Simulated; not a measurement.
# Dielectric function and optical constants of RbS3I (model structure)

Wanted: where RbS3I (model structure) starts to absorb, how strongly, and its refractive index. The cell was made here by substitution or stacking, whether or not such a phase is known. It was built so: All K replaced by Rb and O replaced by S in the R3m structure of KIO3.

Method: DFT, PBE, plane-wave PAW, default files, scalar-relativistic, independent-particle optical response without local fields.

## 1. The structure

The structure is trigonal, space group R3m (No. 160). Conventional cell: a = 7.755 Å, b = 7.755 Å, c = 9.694 Å, α = 90.00°, β = 90.00°, γ = 120.00°. Nearest to I lie 3 S at 2.19 Å and 7 Rb at 4.73 to 4.79 Å. Rb has 12 S at 3.69 to 4.25 Å and 7 I at 4.73 to 4.79 Å nearest. Nearest to S lie 1 I at 2.19 Å and 4 Rb at 3.69 to 4.25 Å. All K replaced by Rb and O replaced by S in the R3m structure of KIO3. Farther neighbours and most contacts between anions are not listed.

Structure file:

```cif
data_structure
_symmetry_space_group_name_H-M 'R3m:H'
_symmetry_Int_Tables_number 160
_cell_length_a 7.7554
_cell_length_b 7.7554
_cell_length_c 9.6939
_cell_angle_alpha 90.000
_cell_angle_beta 90.000
_cell_angle_gamma 120.000
_cell_volume 504.95
loop_
_atom_site_label
_atom_site_type_symbol
_atom_site_symmetry_multiplicity
_atom_site_Wyckoff_symbol
_atom_site_fract_x
_atom_site_fract_y
_atom_site_fract_z
_atom_site_occupancy
I1 I 3 a 0.33333 0.66667 0.16667 1
Rb1 Rb 3 a 0.33333 0.66667 0.67597 1
S1 S 9 b 0.04200 0.52100 0.06520 1
```

## 2. Relaxation

The structure was built or cut out here, so it is relaxed before any spectrum is computed.

This step: DFT, PBE, plane-wave PAW, default files, scalar-relativistic, relaxation.

Input file input.yaml:

```yaml
crystal:
  lattice:
    - [3.877722, 2.23880384, 3.23131267]
    - [-3.877722, 2.23880384, 3.23131267]
    - [0.0, -4.47760768, 3.23131267]
  atoms:
    - { symbol: I, position: [0.5, 0.5, 0.5] }
    - { symbol: Rb, position: [0.0093, 0.0093, 0.0093] }
    - { symbol: S, position: [0.1072, 0.5442, 0.5442] }
    - { symbol: S, position: [0.5442, 0.5442, 0.1072] }
    - { symbol: S, position: [0.5442, 0.1072, 0.5442] }
kpoints:
  mp_grid: { grid: [4, 4, 4] }
scf:
  occupations: { method: fermi_dirac, width: 0.05 }
hamiltonian:
  xc: pbe
  pseudopotentials: { kind: paw }
output:
  forces: true
  stress: true
relax:
  f_tol: 0.02
  max_steps: 50
  cell: {}
```

Started as:

```
$ dft run input.yaml --threads 4 --pin off --max-ram 8192MiB --backend cpu --events-out ev --progress --plain --runs-dir out
```

Numbers of over 12 decimals in the logs are rounded to 6 here.

What it wrote:

```text
Engine: dft, x86_64-unknown-linux-gnu
Pseudopotentials: kind: paw
Pseudopotential: I, paw, valence charge 17, recommended cutoff 420 eV (normal), I.paw
Pseudopotential: Rb, paw, valence charge 9, recommended cutoff 420 eV (normal), Rb.paw
Pseudopotential: S, paw, valence charge 6, recommended cutoff 420 eV (normal), S.paw
Functional definition: PBE
  parameter kappa = 0.804
  parameter beta = 0.066725
  exchange = pbe_x(kappa = kappa, mu = beta*pi^2/3)
  correlation = pbe_c(beta = beta)
Crystal: 5 atoms, lattice volume = 168.315 Å³
Basis set: ecut = 420 eV, 3281 PW (Γ), exchange–correlation on 80×80×80 points (8 copies of the dense FFT grid, shifted against one another)
Bands: 27, of which v1, the nominal top of the filled ones, is band 22 counted from 1 (21 counted from 0)
Symmetry: 6 space group operations
Space group: R3m (ITA 160), of the structure as read, at distance tolerance 5.5e-5 Å
k-points: 13 of 64 (time reversal used)
Non-local potential: I, projectors of the file, l = 0: 2, l = 1: 2, l = 2: 2, l = 3: 2
Non-local potential: Rb, projectors of the file, l = 0: 3, l = 1: 2, l = 2: 2
Non-local potential: S, projectors of the file, l = 0: 2, l = 1: 2, l = 2: 2
PAW form: soft (Blöchl's): semilocal exchange-correlation on the pseudo side does not see the compensation charge
PAW one-centre angular grid: I, 590 points (default); XC on 64 Gauss nodes
PAW one-centre angular grid: Rb, 110 points (default); XC on 64 Gauss nodes
PAW one-centre angular grid: S, 110 points (default); XC on 64 Gauss nodes
Initial density: superposition of atomic densities (neutral atoms: chi_scale 0, normalization atom), corrected by the library's trained network
Initial wavefunctions: pseudopotential atomic-orbital guess
Functional: x = pbe(κ = 0.804, μ = 0.219515), c = pbe(β = 0.066725)
SCF iter   1: F=—  HF=-13485.536875 eV  |F-HF|=—  |Δ(HF+E_count)|=         —  Δρ=2.22e-3  dr2=1.24e-2  ethr=1.77e-3  ⟨swp⟩=9.0  Hψ=2235  notcnv=0
preconditioner: auto → Resta (q_TF=auto, 2.182 Å⁻¹)  ε∞=3.6  [insulator: Δε(μ)=1.555 eV  Ē_g=9.809 eV  σ=0.050 eV  W_gap=1.00  n_scr=26 (ndim 8)  ℏωp=15.7 eV  f_vac=0.072  D(μ)=0.00/eV (n_scr^D=0)  ε∞_Penn≈3.6]
SCF iter   2: F=—  HF=-13485.532597 eV  |F-HF|=—  |Δ(HF+E_count)|=   4.28e-3  Δρ=1.17e-3  dr2=2.65e-3  ethr=2.81e-5  ⟨swp⟩=2.1  Hψ=798  notcnv=0  defer=6
SCF iter   3: F=—  HF=-13485.532541 eV  |F-HF|=—  |Δ(HF+E_count)|=   5.57e-5  Δρ=2.79e-4  dr2=2.60e-4  ethr=6.03e-6  ⟨swp⟩=3.0  Hψ=689  notcnv=0  defer=6
SCF iter   4: F=—  HF=-13485.532571 eV  |F-HF|=—  |Δ(HF+E_count)|=   3.01e-5  Δρ=9.47e-5  dr2=2.86e-5  ethr=5.92e-7  ⟨swp⟩=2.0  Hψ=459  notcnv=0  defer=6
SCF iter   5: F=—  HF=-13485.532637 eV  |F-HF|=—  |Δ(HF+E_count)|=   6.57e-5  Δρ=3.41e-5  dr2=3.68e-6  ethr=6.49e-8  ⟨swp⟩=2.2  Hψ=502  notcnv=0  defer=6
SCF iter   6: F=—  HF=-13485.532637 eV  |F-HF|=—  |Δ(HF+E_count)|=   3.60e-7  Δρ=9.79e-6  dr2=2.20e-7  ethr=8.37e-9  ⟨swp⟩=2.0  Hψ=631  notcnv=0  defer=6
SCF iter   7: F=-13485.532637 eV  HF=-13485.532637 eV  |F-HF|=1.27e-8  |Δ(HF+E_count)|=   1.19e-7  Δρ=2.48e-6  dr2=1.15e-8  ethr=2.27e-10  ⟨swp⟩=5.0  Hψ=1339  notcnv=0
SCF 1 converged in 7 iterations: F = -13485.532637 eV  dr2 = 1.15e-8
  greatest PAW one-centre occupation: 0.999 electrons in one spin orbital (limit 2), on the I atom at site 0 (counted from 0), in its partial waves of l = 2
relax step   1: F+E_penalty+E_count = -13485.53263746 eV  Δ(F+E_penalty+E_count) = +0.000e0 eV  max|allowed force component| = 2.647e0 eV/Å  Δτ_max = 0.0000 Å  P = +5.630 GPa  Ω = 168.315 Å³  (7 SCF iters, dr2 threshold 1.00e-7 eV, accepted)
Crystal: 5 atoms, lattice volume = 172.335 Å³
Basis set: ecut = 420 eV, 3359 PW (Γ), exchange–correlation on 80×80×80 points (8 copies of the dense FFT grid, shifted against one another)
Initial density: handed on by an earlier stage of this run
Initial wavefunctions: those handed on with the density
iter 1 solved again at ethr=1.26e-3 eV; its pass at ethr=3.10e-3 eV (dr2=5.56e-1 eV) is discarded
SCF iter   1: F=—  HF=-13486.346046 eV  |F-HF|=—  |Δ(HF+E_count)|=         —  Δρ=1.63e-2  dr2=5.60e-1  ethr=1.26e-3  ⟨swp⟩=1.1  Hψ=2344  notcnv=0
preconditioner: auto → Resta (q_TF=auto, 2.173 Å⁻¹)  ε∞=3.6  [insulator: Δε(μ)=0.593 eV  Ē_g=9.876 eV  σ=0.050 eV  W_gap=0.99  n_scr=26 (ndim 8)  ℏωp=16.0 eV  f_vac=0.067  D(μ)=0.01/eV (n_scr^D=0)  ε∞_Penn≈3.6]
SCF iter   2: F=—  HF=-13486.190531 eV  |F-HF|=—  |Δ(HF+E_count)|=   1.56e-1  Δρ=7.27e-3  dr2=9.05e-2  ethr=1.26e-3  ⟨swp⟩=3.0  Hψ=524  notcnv=0
SCF iter   3: F=—  HF=-13486.169104 eV  |F-HF|=—  |Δ(HF+E_count)|=   2.14e-2  Δρ=1.47e-3  dr2=3.44e-3  ethr=2.06e-4  ⟨swp⟩=3.0  Hψ=708  notcnv=0
SCF iter   4: F=—  HF=-13486.169372 eV  |F-HF|=—  |Δ(HF+E_count)|=   2.68e-4  Δρ=3.41e-4  dr2=3.67e-4  ethr=7.83e-6  ⟨swp⟩=2.2  Hψ=521  notcnv=0
SCF iter   5: F=—  HF=-13486.169404 eV  |F-HF|=—  |Δ(HF+E_count)|=   3.15e-5  Δρ=1.26e-4  dr2=4.97e-5  ethr=8.34e-7  ⟨swp⟩=2.0  Hψ=636  notcnv=0
SCF iter   6: F=—  HF=-13486.169420 eV  |F-HF|=—  |Δ(HF+E_count)|=   1.64e-5  Δρ=4.56e-5  dr2=6.01e-6  ethr=1.13e-7  ⟨swp⟩=2.0  Hψ=636  notcnv=0
SCF iter   7: F=-13486.169423 eV  HF=-13486.169423 eV  |F-HF|=3.87e-7  |Δ(HF+E_count)|=   2.89e-6  Δρ=1.23e-5  dr2=3.32e-7  ethr=1.14e-9  ⟨swp⟩=4.0  Hψ=1639  notcnv=0
SCF 2 converged in 7 iterations: F = -13486.169423 eV  dr2 = 3.32e-7
relax step   2: F+E_penalty+E_count = -13486.16942344 eV  Δ(F+E_penalty+E_count) = -6.368e-1 eV  max|allowed force component| = 6.952e-2 eV/Å  Δτ_max = 0.1975 Å  P = -0.252 GPa  Ω = 172.335 Å³  energy of the carried Pulay correction = -1.571e-4 eV  (7 SCF iters, dr2 threshold 5.00e-7 eV, accepted)
Crystal: 5 atoms, lattice volume = 170.532 Å³
Basis set: ecut = 420 eV, 3353 PW (Γ), exchange–correlation on 80×80×80 points (8 copies of the dense FFT grid, shifted against one another)
iter 1 solved again at ethr=3.43e-5 eV; its pass at ethr=3.10e-3 eV (dr2=1.51e-2 eV) is discarded
SCF iter   1: F=—  HF=-13486.223111 eV  |F-HF|=—  |Δ(HF+E_count)|=         —  Δρ=2.55e-3  dr2=1.47e-2  ethr=3.43e-5  ⟨swp⟩=2.5  Hψ=2392  notcnv=0
preconditioner: auto → Resta (q_TF=auto, 2.177 Å⁻¹)  ε∞=3.6  [insulator: Δε(μ)=0.540 eV  Ē_g=9.925 eV  σ=0.050 eV  W_gap=0.99  n_scr=26 (ndim 8)  ℏωp=16.1 eV  f_vac=0.067  D(μ)=0.01/eV (n_scr^D=0)  ε∞_Penn≈3.6]
SCF iter   2: F=—  HF=-13486.219910 eV  |F-HF|=—  |Δ(HF+E_count)|=   3.20e-3  Δρ=1.11e-3  dr2=2.13e-3  ethr=3.34e-5  ⟨swp⟩=2.0  Hψ=426  notcnv=0
SCF iter   3: F=—  HF=-13486.219628 eV  |F-HF|=—  |Δ(HF+E_count)|=   2.81e-4  Δρ=3.70e-4  dr2=2.94e-4  ethr=4.83e-6  ⟨swp⟩=2.5  Hψ=621  notcnv=0
SCF iter   4: F=—  HF=-13486.219563 eV  |F-HF|=—  |Δ(HF+E_count)|=   6.47e-5  Δρ=7.95e-5  dr2=2.02e-5  ethr=6.69e-7  ⟨swp⟩=2.2  Hψ=577  notcnv=0
SCF iter   5: F=—  HF=-13486.219569 eV  |F-HF|=—  |Δ(HF+E_count)|=   5.46e-6  Δρ=2.88e-5  dr2=1.83e-6  ethr=4.60e-8  ⟨swp⟩=2.2  Hψ=618  notcnv=0
SCF iter   6: F=-13486.219570 eV  HF=-13486.219570 eV  |F-HF|=4.37e-8  |Δ(HF+E_count)|=   1.33e-6  Δρ=5.81e-6  dr2=7.25e-8  ethr=1.14e-9  ⟨swp⟩=5.2  Hψ=1344  notcnv=0
SCF 3 converged in 6 iterations: F = -13486.219570 eV  dr2 = 7.25e-8
relax step   3: F+E_penalty+E_count = -13486.21957016 eV  Δ(F+E_penalty+E_count) = -5.015e-2 eV  max|allowed force component| = 4.660e-2 eV/Å  Δτ_max = 0.0267 Å  P = -0.190 GPa  Ω = 170.532 Å³  energy of the carried Pulay correction = -8.709e-5 eV  (6 SCF iters, dr2 threshold 5.00e-7 eV, accepted)
[... from here on, the SCF cycles and remarks between the steps are left out ...]
relax step   4: F+E_penalty+E_count = -13486.30084148 eV  Δ(F+E_penalty+E_count) = -8.127e-2 eV  max|allowed force component| = 1.337e-1 eV/Å  Δτ_max = 0.0979 Å  P = +0.384 GPa  Ω = 164.352 Å³  energy of the carried Pulay correction = +1.586e-4 eV  (7 SCF iters, dr2 threshold 5.00e-7 eV, accepted)
relax step   5: F+E_penalty+E_count = -13486.31764190 eV  Δ(F+E_penalty+E_count) = -1.680e-2 eV  max|allowed force component| = 1.642e-1 eV/Å  Δτ_max = 0.0683 Å  P = +0.621 GPa  Ω = 163.314 Å³  energy of the carried Pulay correction = +2.007e-4 eV  (7 SCF iters, dr2 threshold 5.00e-7 eV, accepted)
relax step   6: F+E_penalty+E_count = -13486.32760484 eV  Δ(F+E_penalty+E_count) = -9.963e-3 eV  max|allowed force component| = 2.547e-2 eV/Å  Δτ_max = 0.0665 Å  P = +0.127 GPa  Ω = 167.225 Å³  energy of the carried Pulay correction = +4.325e-5 eV  (6 SCF iters, dr2 threshold 5.00e-7 eV, accepted)
relax step   7: F+E_penalty+E_count = -13486.32860979 eV  Δ(F+E_penalty+E_count) = -1.005e-3 eV  max|allowed force component| = 1.701e-2 eV/Å  Δτ_max = 0.0443 Å  P = +0.001 GPa  Ω = 168.938 Å³  energy of the carried Pulay correction = -2.459e-5 eV  (7 SCF iters, dr2 threshold 4.30e-8 eV, accepted)
relax step   8: F+E_penalty+E_count = -13486.33152663 eV  Δ(F+E_penalty+E_count) = -2.917e-3 eV  max|allowed force component| = 1.699e-2 eV/Å  Δτ_max = 0.0000 Å  P = +0.039 GPa  Ω = 168.938 Å³  stress off target by 1.41e-1 GPa  SCF on the basis re-selected at this cell (its energy is not comparable with the rows above)  (7 SCF iters)
relax step   9: F+E_penalty+E_count = -13486.33234487 eV  Δ(F+E_penalty+E_count) = -8.182e-4 eV  max|allowed force component| = 1.369e-2 eV/Å  Δτ_max = 0.0065 Å  P = -0.035 GPa  Ω = 170.777 Å³  energy of the carried Pulay correction = -6.735e-5 eV  (6 SCF iters, dr2 threshold 4.99e-8 eV, accepted)
relax step  10: F+E_penalty+E_count = -13486.33248713 eV  Δ(F+E_penalty+E_count) = -1.423e-4 eV  max|allowed force component| = 1.090e-2 eV/Å  Δτ_max = 0.0144 Å  P = -0.003 GPa  Ω = 171.203 Å³  energy of the carried Pulay correction = -8.195e-5 eV  (6 SCF iters, dr2 threshold 9.77e-9 eV, accepted)
iter 1 solved again at ethr=9.12e-7 eV; its pass at ethr=3.10e-3 eV (dr2=4.01e-4 eV) is discarded
SCF iter   1: F=—  HF=-13486.329535 eV  |F-HF|=—  |Δ(HF+E_count)|=         —  Δρ=1.79e-4  dr2=1.19e-6  ethr=9.12e-7  ⟨swp⟩=3.0  Hψ=2963  notcnv=0
eigensolver tolerance schedule: the retry pair's looser diagonalisation over-reported the residual by 334.89 of it (diagonalisation noise at 0.11 of the residual, at the tolerance the schedule requests for it); recorded, not acted on — ethr = c·dr2/N_el stays at c = 1.0e-1
preconditioner: auto → Resta (q_TF=auto, 2.175 Å⁻¹)  ε∞=3.7  [insulator: Δε(μ)=0.435 eV  Ē_g=9.843 eV  σ=0.050 eV  W_gap=0.97  n_scr=26 (ndim 8)  ℏωp=16.1 eV  f_vac=0.104  D(μ)=0.02/eV (n_scr^D=0)  ε∞_Penn≈3.7]
SCF iter   2: F=—  HF=-13486.331741 eV  |F-HF|=—  |Δ(HF+E_count)|=   2.21e-3  Δρ=9.02e-5  dr2=3.01e-7  ethr=2.71e-9  ⟨swp⟩=2.8  Hψ=729  notcnv=0
SCF iter   3: F=—  HF=-13486.332559 eV  |F-HF|=—  |Δ(HF+E_count)|=   8.18e-4  Δρ=5.61e-6  dr2=1.78e-8  ethr=6.84e-10  ⟨swp⟩=2.0  Hψ=573  notcnv=0
SCF iter   4: F=—  HF=-13486.332562 eV  |F-HF|=—  |Δ(HF+E_count)|=   2.83e-6  Δρ=9.09e-7  dr2=8.83e-10  ethr=4.04e-11  ⟨swp⟩=2.2  Hψ=556  notcnv=0
SCF iter   5: F=—  HF=-13486.332562 eV  |F-HF|=—  |Δ(HF+E_count)|=   5.48e-8  Δρ=2.43e-7  dr2=2.08e-10  ethr=2.01e-12  ⟨swp⟩=2.1  Hψ=561  notcnv=0
SCF iter   6: F=-13486.332562 eV  HF=-13486.332562 eV  |F-HF|=6.91e-11  |Δ(HF+E_count)|=  9.13e-10  Δρ=9.62e-8  dr2=2.83e-11  ethr=1.00e-12  ⟨swp⟩=5.0  Hψ=1420  notcnv=0
SCF 11 converged in 6 iterations: F = -13486.332562 eV  dr2 = 2.83e-11
relax step  11: F+E_penalty+E_count = -13486.33256181 eV  Δ(F+E_penalty+E_count) = -7.468e-5 eV  max|allowed force component| = 1.091e-2 eV/Å  Δτ_max = 0.0000 Å  P = -0.003 GPa  Ω = 171.203 Å³  stress off target by 1.08e-2 GPa  SCF on the basis re-selected at this cell (its energy is not comparable with the rows above)  (6 SCF iters)
basis re-selected at this cell: Δ(F+E_penalty+E_count) = -7.468e-5 eV, ΔP = -0.001 GPa vs the last step (what re-selecting the basis moved, of the pressure what is left beyond the Pulay correction that the steps carried, after the strain that the cell walked since its last selection, with what the two solves' SCF thresholds leave and, on support functions, any second-order correction that the steps lacked; it is no m [...]
SCF converged after 6 iterations
Free energy (F): -13486.332562 eV
Harris-Foulkes:  -13486.332562 eV  (|F-HF|=6.91e-11)
Internal energy: -13486.332256 eV  (E = F + TS)
E sigma→0 (E₀):  -13486.332409 eV
Entropy (-TS):   -0.000306 eV (-0.061 meV/atom)
Fermi energy:    3.443747 eV
--- Per-component energies (eV) ---
  E_band       = -582.665002
  E_kinetic    = 697.730041
  E_local      = -3671.428888  (includes V_loc(G=0)·N_el)
  E_nonlocal   = 167.485425
  E_hartree    = 1606.564426
  E_xc         = -547.855557
  E_vxc        = -524.721086  (∫ρ·V_xc dr)
  E_paw        = -9233.185616  (= ΣΔE_a)
  E_vpaw       = -464.859225  (= ΣTr[D̂ρ^β])
  E_aug_tail   = -0.000005  (compensation charges beyond the density's cutoff)
  E_ewald      = -2505.642082
  E_smearing   = -0.000306  (= −TS)
  E_closure    = 0.000000  (closes the sum)
  Σ components = -13486.332562   (vs F -13486.332562, Δ=0.00e0)
--- Forces (eV/Å), atoms counted from 1 ---
  atom   1  I      0.00000000    -0.00000000    -0.01091043
  atom   2  Rb    -0.00000000    -0.00000000     0.00049690
  atom   3  S     -0.00013386    -0.00007728     0.00347062
  atom   4  S      0.00000000     0.00015457     0.00347062
  atom   5  S      0.00013386    -0.00007728     0.00347062
  max |Σ_I F_I| component: 1.66e-6 eV/Å
--- Stress (GPa, compression-positive) ---
        0.000344       0.000000       0.000000
        0.000000       0.000344       0.000000
        0.000000       0.000000      -0.010774
  P = ⅓ Tr σ = -0.0034 GPa (-0.034 kbar)
--- Relaxed structure (9 steps of the walk, 9 accepted, 2 SCFs on fresh bases) ---
  F+E_penalty+E_count = -13486.33256181 eV   max|allowed force component| = 1.091e-2 eV/Å   (the final SCF, on the basis selected at the relaxed cell)
  cell:  # Å, volume = 171.2034 Å³
    - [3.620273, 2.090166, 3.770849]
    - [-3.620273, 2.090166, 3.770849]
    - [1.2027550452014982e-17, -4.180331, 3.770849]
  atoms:
    - { symbol: I, position: [0.482853, 0.482853, 0.482853] }
    - { symbol: Rb, position: [0.00356954, 0.00356954, 0.00356954] }
    - { symbol: S, position: [0.058938, 0.579770, 0.579770] }
    - { symbol: S, position: [0.579770, 0.579770, 0.058938] }
    - { symbol: S, position: [0.579770, 0.058938, 0.579770] }
```

It took 8.8 s on 4 threads of Intel Xeon 6975P-C (Granite Rapids), shared host; peak memory 0.46 GiB; 30 s of CPU time.

Step by step:

| step | energy less that of the first step (eV) | largest force component (eV/Å) | pressure (GPa) | volume (Å³) |
| --- | --- | --- | --- | --- |
| 1 | 0.0000 | 2.6475 | 5.63 | 168.32 |
| 2 | -0.6368 | 0.0695 | -0.25 | 172.34 |
| 3 | -0.6869 | 0.0466 | -0.19 | 170.53 |
| 4 | -0.7682 | 0.1337 | 0.38 | 164.35 |
| 5 | -0.7850 | 0.1642 | 0.62 | 163.31 |
| 6 | -0.7950 | 0.0255 | 0.13 | 167.22 |
| 7 | -0.7960 | 0.0170 | 0.00 | 168.94 |
| 8* | -0.7989 | 0.0170 | 0.04 | 168.94 |
| 9 | -0.7997 | 0.0137 | -0.03 | 170.78 |
| 10 | -0.7998 | 0.0109 | 0.00 | 171.20 |
| 11* | -0.7999 | 0.0109 | 0.00 | 171.20 |

Relaxation steps marked * repeat the geometry before them on a plane-wave basis chosen anew for their cell, so energy and pressure can jump there.

The run keeps the 6 symmetry operations that it works with, so distortions that break them were not tested.

| cell as run | before | after | change |
| --- | --- | --- | --- |
| a (Å) | 5.522 | 5.630 | +2.0 % |
| b (Å) | 5.522 | 5.630 | +2.0 % |
| c (Å) | 5.522 | 5.630 | +2.0 % |
| α (°) | 89.22 | 80.04 | -10.3 % |
| β (°) | 89.22 | 80.04 | -10.3 % |
| γ (°) | 89.22 | 80.04 | -10.3 % |
| volume (Å³/atom) | 33.66 | 34.24 | +1.7 % |

The atoms that moved most (Å, as changes of fractional coordinates times the final cell):

| atom | dx | dy | dz | length |
| --- | --- | --- | --- | --- |
| S4 | 0.000 | 0.350 | 0.086 | 0.361 |
| S3 | -0.303 | -0.175 | 0.086 | 0.361 |
| S5 | 0.303 | -0.175 | 0.086 | 0.361 |
| I1 | 0.000 | 0.000 | -0.194 | 0.194 |
| Rb2 | 0.000 | 0.000 | -0.065 | 0.065 |

The relaxation ends with a largest force component of 0.011 eV/Å and a pressure of 0.00 GPa.

(Continued in part 2 of 3.)

[Logs are printed without paths, hosts, clocks, repeated set-up lines and the standing remarks that a program may print on its own settings, such as how far it seeks lower states.]

[Hosts, paths, dates, database ids (printed as entryN), source tags and the programs' standing remarks are cut or masked in the printed files.]
